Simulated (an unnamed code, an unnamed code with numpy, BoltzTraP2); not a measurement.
# GaP: Seebeck coefficient, 300 K against p-type doping, fitted and tested on a withheld row

System: GaP, 1 Ga and 1 P in the cell, space group F-43m. Cell as run: a = 3.854, b = 3.854, c = 3.854 Å, angles 60.0, 60.0, 60.0°, 2 atoms. From the study “Band extrema and thermoelectric coefficients of GaP”.

Method: DFT LDA, scalar-relativistic, plane waves, PAW (unnamed code). Settings shared by all rows: cutoff 420 eV, Gaussian occupations. The valence top is 3-fold degenerate, so holes have several branches whose masses depend on direction. Spin–orbit coupling, left out here, would split a branch off, which lowers the hole density of states and the p-type Seebeck coefficient. The order of the valleys is fragile: by their volume potentials in LDA the L valley drops below the Γ–X at 0.85 valley at a volume change of about +1.3 %. Semilocal functionals usually give gaps that are too small, and light masses that are too light along with them. Spin–orbit coupling is left out, which can shift and split bands of the heavier elements.

Boltzmann transport in rigid bands with a constant relaxation time, without phonon drag. Mean of the diagonal.

Computed values, one withheld:

```tsv
p-type doping (cm⁻³)	Seebeck coefficient, 300 K (μV/K)
1.000e17	747.8
1.000e18	549.5
3.000e18	455.3
1.000e19	?
3.000e19	261.4
1.000e20	164.7
3.000e20	85.8
1.000e21	41.3
```

**Question.** What Seebeck coefficient, 300 K should the row at p-type doping = 1.000e19 cm⁻³ hold? Fit a suitable law to the other rows.

**Law.** For a non-degenerate semiconductor the Seebeck coefficient moves by (k/e) ln 10 = 198 μV/K for each decade of carriers, a straight line in log10 n. Only rows with |S| over 200 μV/K (a picked bound, near the onset of degeneracy) and past any maximum of |S| are used. In symbols, S = c0 + c1 log10 n, with Seebeck coefficient, 300 K in μV/K.

**Fit.** Least squares on 4 rows: the means are 18.2385 for log10 n and 503.5 for the value; the sums about the means are Sxx = 3.18153 and Sxy = -624.873. So c1 = Sxy/Sxx = -196.407 and c0 = 503.5 − c1 × 18.2385 = 4085.66.

```tsv
p-type doping (cm⁻³)	log10 n	computed	fit	computed − fit
1.000e17	17	747.8	746.74	1.06
1.000e18	18	549.5	550.33	-0.83
3.000e18	18.477	455.3	456.65	-1.35
3.000e19	19.477	261.4	260.24	1.16
```

The slope is -196 μV/K a decade, 99 % of the non-degenerate 198.

**Prediction.** At p-type doping = 1.000e19 cm⁻³, log10 n = 19, so the law predicts 353.93 μV/K. The computed value is 352.8 μV/K, 1.13 below the prediction (0.3 % of it). The row lies between fitted rows, so this is an interpolation. The miss is about equal to the rms residual of the fit, 1.12.

Wall times in the study that this comes from, which may hold more runs than are used here (unnamed code, LDA, GaP, 2 atoms, cutoff 420 eV), all on 4 threads of Arm Neoverse V2, shared host:

| run | k-mesh | dense mesh | runs | wall time |
| --- | --- | --- | --- | --- |
| SCF | 6×6×6 | – | 1 | 0.39 s |
| SCF | 8×8×8 | – | 1 | 0.64 s |
| SCF, dense-mesh levels and bands, from a saved state | 8×8×8 | 20×20×20 | 1 | 3.1 s |
| SCF and states at listed k-points, from a saved state | 8×8×8 | – | 3 | 0.8 to 2.5 s each |

[Launcher and loader lines and one remark on files are left out of these logs.]

[Logs are printed without paths, hosts, clocks, repeated set-up lines and the standing remarks that a program may print on its own settings, such as how far it seeks lower states.]

[Hosts, paths, dates, database ids (printed as entryN), source tags and the programs' standing remarks are cut or masked in the printed files.]
